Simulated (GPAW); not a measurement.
## Al2O3 (Corundum): what the settings do to the optical spectrum

How far do the settings move the optical read-outs of Al2O3 (Corundum)?

Main program and level: GPAW 26.7.0; DFT, PBE, plane-wave PAW (GPAW data sets), scalar-relativistic, RPA, optical limit.

**1. Set-up**

Symmetry: R-3c, No. 167, trigonal system. The conventional cell has a = 4.760 Å, b = 4.760 Å, c = 12.996 Å, α = 90.00°, β = 90.00°, γ = 120.00°. Al has 6 O at 1.85 to 1.97 Å nearest. Nearest to O lie 4 Al at 1.85 to 1.97 Å. Farther neighbours and most contacts between anions are not listed.

**2. Ground state**

The self-consistent density comes first; it also tells whether there is a gap, which decides the occupations and the need for a Drude term.

This step: DFT, PBE, plane-wave PAW (GPAW data sets), scalar-relativistic, ground state (GPAW 26.7.0).

File gs.py:

```python
from ase import Atoms
from ase.dft.bandgap import bandgap
from gpaw import GPAW, PW, FermiDirac

atoms = Atoms(['Al', 'Al', 'Al', 'Al', 'O', 'O', 'O', 'O', 'O', 'O'],
              cell=[[2.380250000000, 1.374237978200, 4.331866666700],
                    [-2.380250000000, 1.374237978200, 4.331866666700],
                    [0.000000000000, -2.748475956500, 4.331866666700]],
              scaled_positions=[[0.852160000000, 0.852160000000, 0.852160000000],
                                [0.647840000000, 0.647840000000, 0.647840000000],
                                [0.147840000000, 0.147840000000, 0.147840000000],
                                [0.352160000000, 0.352160000000, 0.352160000000],
                                [0.056680000000, 0.750000000000, 0.443320000000],
                                [0.750000000000, 0.443320000000, 0.056680000000],
                                [0.443320000000, 0.056680000000, 0.750000000000],
                                [0.943320000000, 0.250000000000, 0.556680000000],
                                [0.250000000000, 0.556680000000, 0.943320000000],
                                [0.556680000000, 0.943320000000, 0.250000000000]],
              pbc=[True, True, True])
atoms.calc = GPAW(mode=PW(550), xc='PBE', kpts={'size': (6, 6, 6), 'gamma': True},
                  occupations=FermiDirac(0.05), maxiter=150, txt='gs.txt')
print('energy (eV)', atoms.get_potential_energy())
print('Fermi level (eV)', atoms.calc.get_fermi_level())
print('valence electrons', atoms.calc.get_number_of_electrons())
print('gap (eV)', bandgap(atoms.calc, output=None)[0])
print('direct gap (eV)', bandgap(atoms.calc, direct=True, output=None)[0])
atoms.calc.write('gs.gpw')
```

Launch:

```console
$ OMP_NUM_THREADS=1 python gs.py
```

Numbers of over 12 decimals in the logs are rounded to 6 here.

Log:

```text
__  _  _
 | _ |_)|_||  |
 |__||  | ||/\| - 26.7.0

Versions:
  Python: 3.12.14
  ASE:    3.29.0
  Numpy:  2.5.5
  Scipy:  1.18.1
  Libxc:  7.0.0

Input parameters:
  mode=PW(ecut=550.0),
  kpts=MonkhorstPack(size=(6, 6, 6), gamma=True),
  maxiter=150,
  occupations=Occupations(name='fermi-dirac', width=0.05, fixmagmom=False),
  xc=XC(name='PBE')

Diagonalizing LCAO Hamiltonian
Converting LCAO to pw mode

            Al
[...]
|         16 |         4.832 |     2.000 |
|         17 |         4.961 |     2.000 |
[...]
|         31 |        18.699 |     0.000 |
|         32 |        19.835 |     0.000 |

Gap: 6.210 eV
Transition (v -> c):
  (s=0, k=0, n=23, [0.00, 0.00, 0.00]) -> (s=0, k=0, n=24, [0.00, 0.00, 0.00])
No difference between direct/indirect transitions

--- standard output ---
energy (eV) -74.486172
Fermi level (eV) 7.651600
valence electrons 48.0
gap (eV) 6.210253
direct gap (eV) 6.210253
[key lines of the parts left out:]
Converged in 8 steps
Free energy:     -74.486172
dipole moment: (-0.000000, -0.000000, -0.000004)  # |e|*Ang
```

It took 61 s on 1 thread of Arm Neoverse V2, shared host; peak memory 0.24 GiB.

Numbers from this step:

| Item | Value |
| --- | --- |
| energy | -74.4862 eV |
| Fermi energy | 7.652 eV |
| gap on the k-mesh | 6.210 eV |
| direct gap on the mesh | 6.210 eV |
| electrons | 48 |

There is a gap, 6.21 eV on this mesh (points off the mesh can give less), so no carriers' term is needed.

**3. Bands for the response**

At the fixed density, many empty bands are solved on the mesh of the response, since the spectrum sums over them.

This step: DFT, PBE, plane-wave PAW (GPAW data sets), scalar-relativistic, bands at fixed density (GPAW 26.7.0).

File nscf.py:

```python
from ase.dft.bandgap import bandgap
from gpaw import GPAW, FermiDirac

calc = GPAW('gs.gpw').fixed_density(kpts={'size': (7, 7, 7), 'gamma': True}, nbands=63, convergence={'bands': 57},
                                    occupations=FermiDirac(0.001), txt='nscf.txt')
print('gap (eV)', bandgap(calc, output=None)[0])
print('direct gap (eV)', bandgap(calc, direct=True, output=None)[0])
print('top band over the Fermi level (eV)', min(calc.get_eigenvalues(kpt=k)[56] for k in range(len(calc.get_ibz_k_points()))) - calc.get_fermi_level())
calc.write('full.gpw', mode='all')
```

Launch:

```console
$ OMP_NUM_THREADS=1 python nscf.py
```

Log:

```text
Diagonalizing LCAO Hamiltonian
Converting LCAO to pw mode
convergence criteria:
- Maximum integral of absolute [eigenst]ate change: 4e-08 eV^2 / valence electron
maximum number of iterations: 150

SCF iterations
|iter     |      energy | eigst |  dens |
|iter:   1||             | +2.94 |       |
|iter:   2||             | +1.76 |       |
|iter:   3||             | +0.64 |       |
[...]
|iter:  11||             | -6.41 |       |
|iter:  12||             | -7.07 |       |
|iter:  13||             | -7.50c|       |
SCF steps: 13
  __  _  _
 | _ |_)|_||  |
 |__||  | ||/\| - 26.7.0

Versions:
  Python: 3.12.14
  ASE:    3.29.0
  Numpy:  2.5.5
  Scipy:  1.18.1
  Libxc:  7.0.0

Input parameters:
  mode=PW(ecut=550.0),
  convergence={'bands': 57},
  gpts=array([28, 28, 28]),
  kpts=MonkhorstPack(size=(7, 7, 7), gamma=True),
  maxiter=150,
  nbands=63,
  occupations=Occupations(name='fermi-dirac', width=0.001, fixmagmom=False),
  parallel={},
  xc=XC(name='PBE')

--- standard output ---
gap (eV) 6.210253
direct gap (eV) 6.210253
top band over the Fermi level (eV) 22.763651
```

Wall time 3.8 min (1 thread); peak memory 0.39 GiB.

**4. Dielectric function, RPA**

Transitions between filled and empty bands, summed over the zone, give the optical response, so mesh, band count and broadening shape it.

The induced potential is part of this response.

This step: DFT, PBE, plane-wave PAW (GPAW data sets), scalar-relativistic, RPA, optical limit (GPAW 26.7.0).

File df.py:

```python
from gpaw.response.df import DielectricFunction

df = DielectricFunction('full.gpw', frequencies={'type': 'nonlinear', 'domega0': 0.03, 'omega2': 8},
                        ecut=50,
                        eta=0.12,
                        nbands=57,
                        txt='df.txt')
for direction in ['x', 'z']:
    df.get_dielectric_function(xc='RPA', direction=direction, filename=f'df_{direction}.csv')
```

Launch:

```console
$ OMP_NUM_THREADS=1 python df.py
```

Log:

```text
Using integrator: PointIntegrator
NonLinearFrequencyDescriptor(from 0.000 to 46.201 eV, 455 points)
Nonperiodic BCs:  [False False False]
Using integrator: PointIntegrator
NonLinearFrequencyDescriptor(from 0.000 to 46.201 eV, 455 points)
Nonperiodic BCs:  [False False False]

Calculating chi0 body with:
    Ground state adapter containing:
    Number of spins: 1
    Number of kpoints: 343
    Number of irreducible kpoints: 60
    Number of completely occupied states: 24
    Number of partially occupied states: 24

    Linear response parametrization:
    q_c: [0.0, 0.0, 0.0]
[...]
Calculating chi0 optical extensions with:
    Ground state adapter containing:
    Number of spins: 1
    Number of kpoints: 343
    Number of irreducible kpoints: 60
    Number of completely occupied states: 24
    Number of partially occupied states: 24

    Linear response parametrization:
    Number of frequency points: 455
    Planewave cutoff: 50.0
    Number of bands: 57
    Number of planewaves: 65
    Broadening (eta): 0.12
Integrating chi0 head and wings.

Symmetries of q_c:
    Direct symmetries (Uq -> q): 6
    Indirect symmetries (TUq -> q): 0
In total 6 allowed symmetries.

60 groups of equivalent kpoints. 82.507289% reduction.

Integral kind: spectral function wings
```

Wall time 43 s (1 thread); peak memory 0.3 GiB.

Read-outs, printed or worked out from the files:

```
electronic dielectric constant ε∞, mean over x, y and z (by symmetry where fewer were run) : 3.055
```

The Im ε has structure finer than the step of the table below, so its rows give means over 0.25 eV, whole bins alone (the curve runs from 0 to 14.0 eV). Peaks (eV: height): E ∥ x 8.641: 1.70, 11.252: 5.10; E ∥ z 7.847: 1.60, 11.103: 4.62.

Sum at mesh points, not converged in k; values under the direct gap are tails of Lorentzian lines. Table of Im ε by photon energy; means over each step:

```csv
photon energy (eV),E ∥ x,E ∥ z
0.25,8.3e-4,8.1e-4
0.50,0.00166,0.00162
0.75,0.00251,0.00245
1.00,0.00337,0.00329
1.25,0.00426,0.00416
1.50,0.00518,0.00505
1.75,0.00614,0.00599
2.00,0.00715,0.00698
2.25,0.00822,0.00802
2.50,0.00935,0.00913
2.75,0.0106,0.0103
3.00,0.0119,0.0116
3.25,0.0134,0.0131
3.50,0.0150,0.0147
3.75,0.0168,0.0165
4.00,0.0189,0.0185
4.25,0.0213,0.0208
4.50,0.0241,0.0237
4.75,0.0275,0.0270
5.00,0.0318,0.0313
5.25,0.0375,0.0371
5.50,0.0456,0.0456
5.75,0.0596,0.0610
6.00,0.0970,0.109
6.25,0.204,0.202
6.50,0.310,0.285
6.75,0.655,0.712
7.00,0.509,0.699
7.25,0.651,0.535
7.50,0.984,0.749
7.75,1.02,1.16
8.00,0.756,1.00
8.25,0.949,0.708
8.50,1.43,1.15
8.75,1.41,1.50
9.00,1.10,1.29
9.25,1.66,1.44
9.50,2.12,1.66
9.75,2.42,2.38
10.00,2.85,2.79
10.25,3.19,3.69
10.50,3.59,3.77
10.75,4.39,4.28
11.00,4.85,4.51
11.25,5.06,4.43
11.50,4.87,4.30
11.75,4.45,4.01
12.00,4.25,3.38
12.25,4.44,3.11
12.50,4.24,3.08
12.75,3.71,3.26
13.00,3.55,3.36
13.25,3.14,3.21
13.50,2.97,3.28
13.75,2.89,3.13
```

**5. ALDA kernel with scissors of 2 eV**

The adiabatic LDA kernel adds short-range exchange and correlation to the response; in crystals it binds no excitons.

This step: DFT, PBE, plane-wave PAW (GPAW data sets), scalar-relativistic, linear-response TDDFT with the ALDA kernel, optical limit (GPAW 26.7.0).

Edit df.py of step 4 so:

```diff
@@ -6,4 +6,5 @@
                         nbands=57,
+                        eshift=2,
                         txt='df.txt')
 for direction in ['x', 'z']:
-    df.get_dielectric_function(xc='RPA', direction=direction, filename=f'df_{direction}.csv')
+    df.get_dielectric_function(xc='ALDA', direction=direction, filename=f'df_{direction}.csv')
```

Launch:

```console
$ OMP_NUM_THREADS=1 python df.py
```

Log:

```text
Using integrator: PointIntegrator
NonLinearFrequencyDescriptor(from 0.000 to 46.201 eV, 455 points)
Nonperiodic BCs:  [False False False]
Using integrator: PointIntegrator
NonLinearFrequencyDescriptor(from 0.000 to 46.201 eV, 455 points)
Nonperiodic BCs:  [False False False]

Calculating chi0 body with:
    Ground state adapter containing:
    Number of spins: 1
    Number of kpoints: 343
    Number of irreducible kpoints: 60
    Number of completely occupied states: 24
    Number of partially occupied states: 24

    Linear response parametrization:
    q_c: [0.0, 0.0, 0.0]
[...]
Calculating chi0 optical extensions with:
    Ground state adapter containing:
    Number of spins: 1
    Number of kpoints: 343
    Number of irreducible kpoints: 60
    Number of completely occupied states: 24
    Number of partially occupied states: 24

    Linear response parametrization:
    Number of frequency points: 455
    Planewave cutoff: 50.0
    Number of bands: 57
    Number of planewaves: 65
    Broadening (eta): 0.12
Integrating chi0 head and wings.

Symmetries of q_c:
    Direct symmetries (Uq -> q): 6
    Indirect symmetries (TUq -> q): 0
In total 6 allowed symmetries.

60 groups of equivalent kpoints. 82.507289% reduction.

Integral kind: spectral function wings
```

Wall time 53 s (1 thread); peak memory 0.6 GiB.

Numbers from this step:

```
electronic dielectric constant ε∞, mean over x, y and z (by symmetry where fewer were run) : 2.815
```

The Im ε, E ∥ x has structure finer than the step of the table below, so its rows give means over 0.5 eV, whole bins alone (the curve runs from 0 to 14.0 eV). Peaks (eV: height): base run 8.64: 1.70, 11.25: 5.10; ALDA kernel with scissors of 2 eV 13.25: 5.20.

The runs together, line E ∥ x. Im ε, E ∥ x against photon energy; means over each step:

```csv
photon energy (eV),base run,ALDA kernel with scissors of 2 eV
0.5,0.00166,0.00103
1.0,0.00337,0.00207
1.5,0.00518,0.00316
2.0,0.00715,0.00430
2.5,0.00937,0.00553
3.0,0.0119,0.00687
3.5,0.0150,0.00837
4.0,0.0189,0.0101
4.5,0.0242,0.0121
5.0,0.0320,0.0144
5.5,0.0463,0.0174
6.0,0.111,0.0211
6.5,0.363,0.0262
7.0,0.559,0.0339
7.5,0.951,0.0480
8.0,0.831,0.112
8.5,1.38,0.360
9.0,1.24,0.553
9.5,2.10,0.934
10.0,2.83,0.821
10.5,3.64,1.35
11.0,4.84,1.22
11.5,4.84,2.09
12.0,4.32,2.81
12.5,4.17,3.66
13.0,3.49,4.92
13.5,2.97,4.96
```

ε∞ goes from 3.06 to 2.81, at about the same cost with the bands' step included (this step alone took 53 s, against 43 s). Kernel and scissors change together here, so their effects are mixed.

**6. Summary of results**

- electronic dielectric constant ε∞, mean over x, y and z (by symmetry where fewer were run) (RPA): 3.06

What this shows: ε∞ moves in “ALDA kernel with scissors of 2 eV” (-8 %). On the mesh the gap is 6.21 eV and the least direct gap 6.21 eV. In the base spectrum excitons and phonon-assisted transitions are missing; PBE gaps are as a rule too small, which pulls the onset down and ε∞ up. In this version of GPAW the matrix elements of the optical limit are incomplete, which can lower ε − 1 by up to a tenth where first-row anions or d states rule, and shift it by more in d metals. In the base run the sum runs over mesh points 0.23 Å⁻¹ apart with no interpolation, so peaks are partly noise of the mesh and static values carry its error.

[Machine, clock and banner lines and Python warnings are left out of the logs.]

[Logs are printed without paths, hosts, clocks, repeated set-up lines and the standing remarks that a program may print on its own settings, such as how far it seeks lower states.]

[Hosts, paths, dates, database ids (printed as entryN), source tags and the programs' standing remarks are cut or masked in the printed files.]
